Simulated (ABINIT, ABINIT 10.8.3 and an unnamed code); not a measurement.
# Excitons of AgBr (Fm-3m) on ever denser meshes

Wanted: excitons and ε₂ of AgBr (Fm-3m), with cost.

Program: ABINIT 10.8.3 and the unnamed code. Level of theory: LDA and many-body steps on it, plane waves. Results are calculated unless marked as measured.

Most raw output is cut from this account.

The database entry behind the starting cell differs from later determinations by our own check (about 0.6 % short of the room-temperature cell), so it need not match the best structure at ambient conditions.

### Step 1. The starting structure

Symmetry: Fm-3m, No. 225, cubic system. The conventional cell has a = 5.740 Å, b = 5.740 Å, c = 5.740 Å, α = 90.00°, β = 90.00°, γ = 90.00°. Ag has 6 Br at 2.87 Å nearest. Nearest to Br lie 6 Ag at 2.87 Å. Farther neighbours and most contacts between anions are not listed.

The cell and positions come from the Crystallography Open Database and are kept as given unless a step says otherwise.

### Step 2. Empty states on the mesh, 4×4×4 mesh, 59 bands

This step: ABINIT 10.8.3; DFT, LDA, plane waves, norm-conserving pseudopotentials.

The sums over transitions need many empty states on a uniform mesh; this step solves for them.

File run.abi:

```
acell 3*1.0 Angstrom
rprim 
  -0.000000000000 2.870150000000 2.870150000000
  2.870150000000 0.000000000000 2.870150000000
  2.870150000000 2.870150000000 0.000000000000
ntypat 2
znucl 47 35
natom 2
typat 1 2
xred 
  0.000000000000 0.000000000000 0.000000000000
  0.500000000000 0.500000000000 0.500000000000
pp_dirpath "pseudos"
pseudos "Ag.upf, Br.upf"
ecut 39
ngkpt 4 4 4
nshiftk 1
shiftk 0 0 0
kptopt 1
chksymbreak 0
iscf -2
irdden 1
istwfk *1
nband 59
nbdbuf 4
tolwfr 1e-09
nstep 60
prtvol 0
indata_prefix "in"
outdata_prefix "out"
tmpdata_prefix "tmp"
```

Run with:

```sh
$ OMP_NUM_THREADS=1 mpirun -n 4 abinit run.abi > log
```

Numbers from this step:

```
gap                                                           : 0.3742 eV
k of the valence top                                          : 0.5, 0, 0
k of the conduction bottom                                    : 0, 0, 0
least direct gap                                              : 2.306 eV
k points computed                                             : 8
lowest point of the top converged band, above the valence top : 42.88 eV
```

On this mesh the gap is 0.374 eV.

The density comes from a self-consistent run that is not shown.

### Step 3. Screening, 4×4×4 mesh, 55 bands, screening to 119.7 eV

The RPA dielectric matrix is built and inverted for each q.

This step: RPA screening on LDA, plane waves, norm-conserving pseudopotentials.

Changes to run.abi since step 2:

```diff
@@ -20,10 +20,11 @@
 chksymbreak 0
-iscf -2
-irdden 1
 istwfk *1
-nband 59
-nbdbuf 4
-tolwfr 1e-09
-nstep 60
-prtvol 0
+occopt 1
+irdwfk 1
+optdriver 3
+nband 55
+ecuteps 4.4
+inclvkb 2
+awtr 1
+symchi 1
 indata_prefix "in"
```

Numbers from this step:

```
ε∞ with local fields, on this mesh, along the program's q direction : 7.743
the same without local fields                                       : 8.282
plasma frequency                                                    : 27.53 eV
plane waves in the screening matrix                                 : 137
```

Local fields lower ε∞ by 7 %. On a Γ-centred mesh this coarse the value itself is usually too large, while a short band sum pulls it down.

### Step 4. Self-energy, 4×4×4 mesh, 55 bands, screening to 119.7 eV

The self-energy is evaluated for the states that the input lists, and the levels follow from it, in one-shot runs by the linearised quasiparticle equation.

This step: G0W0 on LDA, plane waves, norm-conserving pseudopotentials.

Changes to run.abi since step 3:

```diff
@@ -23,8 +23,17 @@
 irdwfk 1
-optdriver 3
+optdriver 4
 nband 55
+gwcalctyp 0
+ecutsigx 39
+symsigma 1
+nkptgw 2
+kptgw 
+  0.5000000000 0.0000000000 0.0000000000
+  0.0000000000 0.0000000000 0.0000000000
+bdgw 
+  12 15
+  11 17
 ecuteps 4.4
-inclvkb 2
-awtr 1
-symchi 1
+irdscr 1
+ppmodel 1
 indata_prefix "in"
```

This step gave:

```yaml
g0w0_gap_on_the_points_computed: 1.649 eV
starting_gap_on_the_mesh: 0.3742 eV
k_of_the_valence_top: 0.5, 0, 0
k_of_the_conduction_bottom: 0, 0, 0
least_direct_g0w0_gap_on_the_computed_points: 3.666 eV
```

The gap on the mesh goes from 0.37 eV to 1.65 eV, a correction of +1.27 eV.

The gap opens by 1.275 eV; the next steps shift the empty bands rigidly by 1.275 eV. The least direct G0W0 gap is 3.666 eV, so this shift leaves the direct transitions −0.09 eV off.

### Step 5. Excitons

Optical absorption needs the electron-hole interaction, solved here in a basis of vertical transitions on the mesh.

This step: Bethe-Salpeter equation on LDA with a scissors shift, plane waves, norm-conserving pseudopotentials.

Changes to run.abi since step 4:

```diff
@@ -23,17 +23,17 @@
 irdwfk 1
-optdriver 4
-nband 55
-gwcalctyp 0
-ecutsigx 39
-symsigma 1
-nkptgw 2
-kptgw 
-  0.5000000000 0.0000000000 0.0000000000
-  0.0000000000 0.0000000000 0.0000000000
-bdgw 
-  12 15
-  11 17
-ecuteps 4.4
+optdriver 99
+bs_calctype 1
+mbpt_sciss 1.275 eV
+bs_loband 6
+nband 15
+bs_exchange_term 1
+bs_coulomb_term 11
+bs_coupling 0
+bs_algorithm 1
+bs_freq_mesh 0 10 0.1 eV
+zcut 0.15 eV
+ecuteps 4
+ecutwfn 19.5
+inclvkb 2
 irdscr 1
-ppmodel 1
 indata_prefix "in"
```

Numbers from this step:

```yaml
direct_gap_of_the_transition_levels: 3.580 eV
transitions_in_the_window: 1024
first_strong_exciton_over_a_fiftieth_of_the_strongest_listed: 3.226 eV
lowest_state: 3.226 eV
binding_of_the_lowest_state_below_the_direct_gap: 0.3546 eV
coulomb_term_of_one_mesh_cell: 0.3651 eV
```

The binding is 0.97 times the screened Coulomb term of one mesh cell (0.37 eV), so it is not shown settled.

The lowest state lies at 3.226 eV, 0.355 eV under the direct gap.

Lines within 3 meV are set at the lowest of them, and the highest group, which the list may cut short, is left out. Lines of the exciton spectrum (strongest = 100):

```
position (eV)  lines merged  oscillator strength, relative
        3.226             3                             78
        4.091             2                            0.0
        4.134             3                            0.0
        4.250             1                             54
        4.260             2                            100
        4.315             2                            0.1
        4.332             1                            0.0
```

The ε₂ has structure finer than the step of the table below, so its rows give means over 0.25 eV, whole bins alone (the curve runs from 0 to 10 eV). Peaks (eV: height): BSE 3.200: 10.4, 4.300: 20.4, 5.200: 18.3; no electron-hole interaction 3.600: 7.76, 4.700: 18.2, 5.600: 19.4, 6.300: 10.3; Kohn-Sham, no shift 2.300: 7.83, 3.400: 17.3, 4.300: 19.9, 5.000: 10.2.

Mean over the three Cartesian directions of q; broadening 0.15 eV; transition window only. Limits: finite bands, cutoff and mesh; d shell near the gap, gap tends to lie low; no spin-orbit coupling; coarse k mesh; exciton not shown settled in the k mesh. ε₂ against photon energy; means over each step:

```
photon energy (eV)     BSE  no electron-hole interaction  Kohn-Sham, no shift
              0.25  0.0185                        0.0124               0.0340
              0.50  0.0378                        0.0253               0.0712
              0.75  0.0592                        0.0392                0.115
              1.00  0.0838                        0.0546                0.174
              1.25   0.114                        0.0725                0.261
              1.50   0.152                        0.0940                0.412
              1.75   0.205                         0.121                0.752
              2.00   0.282                         0.157                 2.01
              2.25   0.409                         0.207                 5.91
              2.50   0.658                         0.285                 3.87
              2.75    1.31                         0.422                 1.96
              3.00    4.14                         0.730                 2.84
              3.25    8.48                          1.78                 8.86
              3.50    3.86                          5.60                 14.4
              3.75    2.95                          4.34                 6.29
              4.00    7.17                          2.02                 7.19
              4.25    17.3                          2.63                 16.4
              4.50    9.06                          7.80                 13.1
              4.75    5.00                          14.9                 8.00
              5.00    10.5                          6.86                 9.43
              5.25    15.8                          6.58                 5.40
              5.50    9.19                          15.7                 2.89
              5.75    6.62                          14.0                 2.65
              6.00    6.20                          8.12                 2.22
              6.25    3.09                          9.45                 1.86
              6.50    2.44                          5.91                 1.55
              6.75    2.28                          2.95                 1.92
              7.00    1.98                          2.69                 3.07
              7.25    1.53                          2.26                 3.03
              7.50    1.20                          1.90                 2.80
              7.75    1.94                          1.58                 2.57
              8.00    2.79                          1.83                 1.91
              8.25    2.62                          3.00                 2.32
              8.50    2.47                          3.07                 2.40
              8.75    2.34                          2.81                 1.75
              9.00    2.08                          2.63                 1.46
              9.25    2.00                          1.95                 1.31
              9.50    1.58                          2.24                 1.13
              9.75    1.48                          2.46                 1.82
```

### Step 6. Triplet (no exchange term)

Changes to run.abi since step 5:

```diff
@@ -28,3 +28,3 @@
 nband 15
-bs_exchange_term 1
+bs_exchange_term 0
 bs_coulomb_term 11
@@ -32,3 +32,3 @@
 bs_algorithm 1
-bs_freq_mesh 0 10 0.1 eV
+bs_freq_mesh 0 8 0.05 eV
 zcut 0.15 eV
```

The lowest triplet lies at 3.209 eV; without spin-orbit coupling triplets are dark, so no spectrum is read.

### Step 7. Beyond Tamm-Dancoff

Changes to run.abi since step 6:

```diff
@@ -28,5 +28,5 @@
 nband 15
-bs_exchange_term 0
+bs_exchange_term 1
 bs_coulomb_term 11
-bs_coupling 0
+bs_coupling 1
 bs_algorithm 1
```

Numbers from this step:

- direct gap of the transition levels: 3.580 eV
- transitions in the window: 1024
- lowest state: 3.23 eV
- binding of the lowest state below the direct gap: 0.3505 eV
- Coulomb term of one mesh cell: 0.3651 eV

The binding is 0.96 times the screened Coulomb term of one mesh cell (0.37 eV), so it is not shown settled.

The lowest state lies at 3.230 eV, 0.350 eV under the direct gap.

The ε₂ has structure finer than the step of the table below, so its rows give means over 0.25 eV, whole bins alone (the curve runs from 0 to 7.95 eV). Peaks (eV: height): BSE 3.250: 10.4, 4.250: 21.4, 5.200: 18.0; no electron-hole interaction 3.600: 7.76, 4.700: 18.2, 5.550: 19.7, 6.300: 10.3; Kohn-Sham, no shift 2.300: 7.83, 3.450: 18.3, 4.300: 19.9, 5.050: 10.3.

Mean over the three Cartesian directions of q; broadening 0.15 eV; transition window only. Limits: finite bands, cutoff and mesh; d shell near the gap, gap tends to lie low; no spin-orbit coupling; coarse k mesh; exciton not shown settled in the k mesh. Table of ε₂ by photon energy; means over each step:

```csv
photon energy (eV),BSE,no electron-hole interaction,"Kohn-Sham, no shift"
0.25,0.0183,0.0124,0.0340
0.50,0.0374,0.0253,0.0710
0.75,0.0586,0.0391,0.115
1.00,0.0829,0.0545,0.173
1.25,0.113,0.0724,0.260
1.50,0.151,0.0938,0.409
1.75,0.202,0.121,0.741
2.00,0.279,0.156,1.91
2.25,0.404,0.207,6.13
2.50,0.646,0.284,3.79
2.75,1.27,0.420,1.92
3.00,3.97,0.718,2.76
3.25,8.79,1.72,8.65
3.50,3.67,5.78,14.9
3.75,2.87,4.27,6.06
4.00,6.80,1.97,6.90
4.25,17.9,2.58,16.9
4.50,8.68,7.57,13.1
4.75,4.81,15.4,7.80
5.00,10.3,6.57,9.66
5.25,15.8,6.35,5.28
5.50,8.88,16.2,2.84
5.75,6.47,14.0,2.66
6.00,6.17,7.87,2.22
6.25,2.96,9.64,1.85
6.50,2.38,5.85,1.54
6.75,2.23,2.90,1.90
7.00,1.95,2.71,3.11
7.25,1.49,2.26,3.02
7.50,1.14,1.89,2.80
7.75,1.88,1.57,2.58
```

### Step 8. Dielectric constant by perturbation theory

This step: unnamed code; DFT, LDA, linear response to an electric field, plane waves, PAW.

ε∞ sets how strongly the crystal screens. Perturbation theory gives it with local fields and without a sum over empty bands.

File input.yaml:

```yaml
crystal:
  lattice:
    - [0.0, 2.87015, 2.87015]
    - [2.87015, 0.0, 2.87015]
    - [2.87015, 2.87015, 0.0]
  atoms:
    - { symbol: Ag, position: [0.0, 0.0, 0.0] }
    - { symbol: Br, position: [0.5, 0.5, 0.5] }
kpoints:
  mp_grid: { grid: [6, 6, 6] }
hamiltonian:
  xc: lda
scf:
  occupations: { method: fixed }
dielectric: {}
```

Run with:

```sh
$ dft run input.yaml --threads 4 --pin off --max-ram 7372MiB --backend cpu --events-out ev --progress --plain --runs-dir out
```

The job ended after 6 s (4 threads; peak memory 0.47 GiB; 18 s of CPU time).

The field response gives a mean ε∞ of 6.58, which the model screening below takes as its input.

### Step 9. Model screening

This step: ABINIT 10.8.3; Bethe-Salpeter equation on LDA with a scissors shift, plane waves, norm-conserving pseudopotentials.

Changes to run.abi since step 7:

```diff
@@ -29,6 +29,6 @@
 bs_exchange_term 1
-bs_coulomb_term 11
-bs_coupling 1
-bs_algorithm 1
-bs_freq_mesh 0 8 0.05 eV
+bs_coulomb_term 21
+bs_coupling 0
+bs_algorithm 2
+bs_freq_mesh 0 10 0.1 eV
 zcut 0.15 eV
@@ -37,3 +37,6 @@
 inclvkb 2
-irdscr 1
+mdf_epsinf 6.58
+irdden 1
+bs_haydock_niter 300
+bs_haydock_tol -0.02 0
 indata_prefix "in"
```

Run with:

```sh
$ OMP_NUM_THREADS=1 mpirun -n 4 abinit run.abi > log
```

Numbers from this step:

```
direct gap of the transition levels : 3.580 eV
transitions in the window           : 1024
Coulomb term of one mesh cell       : 0.4296 eV
```

### Step 10. Empty states on the mesh, 6×6×6 mesh, 27 bands

This step: DFT, LDA, plane waves, norm-conserving pseudopotentials.

File run.abi:

```
acell 3*1.0 Angstrom
rprim 
  -0.000000000000 2.870150000000 2.870150000000
  2.870150000000 0.000000000000 2.870150000000
  2.870150000000 2.870150000000 0.000000000000
ntypat 2
znucl 47 35
natom 2
typat 1 2
xred 
  0.000000000000 0.000000000000 0.000000000000
  0.500000000000 0.500000000000 0.500000000000
pp_dirpath "pseudos"
pseudos "Ag.upf, Br.upf"
ecut 39
ngkpt 6 6 6
nshiftk 1
shiftk 0.11 0.21 0.31
kptopt 3
chksymbreak 0
iscf -2
irdden 1
istwfk *1
nband 27
nbdbuf 4
tolwfr 1e-09
nstep 60
prtvol 0
indata_prefix "in"
outdata_prefix "out"
tmpdata_prefix "tmp"
```

This step gave:

```yaml
gap: 0.5372 eV
k_of_the_valence_top: -0.4817, -0.465, -0.4483
k_of_the_conduction_bottom: 0.0183, 0.035, 0.0517
least_direct_gap: 2.360 eV
k_points_computed: 216
lowest_point_of_the_top_converged_band_above_the_valence_top: 13.50 eV
```

On this mesh the gap is 0.537 eV.

(Part 1 of 2 ends here.)

[Paths, hosts, dates, memory and timing lines, banners, echoed tables and standing remarks are left out of the program output.]

[Logs are printed without paths, hosts, clocks, repeated set-up lines and the standing remarks that a program may print on its own settings, such as how far it seeks lower states.]

[Runs of the session that timed out or met a known fault of the program may be left out.]

[Hosts, paths, dates, database ids (printed as entryN), source tags and the programs' standing remarks are cut or masked in the printed files.]

[G0W0 gaps are taken among the corrected bands and points alone; a level outside them can change the order at an edge.]

[Where the unnamed code stands beside ABINIT at settings called matched, ABINIT's density can come from a denser mesh and the files from another edition; pairs whose starting gaps differed by over 0.03 eV were left out, so agreement reads better than it is.]
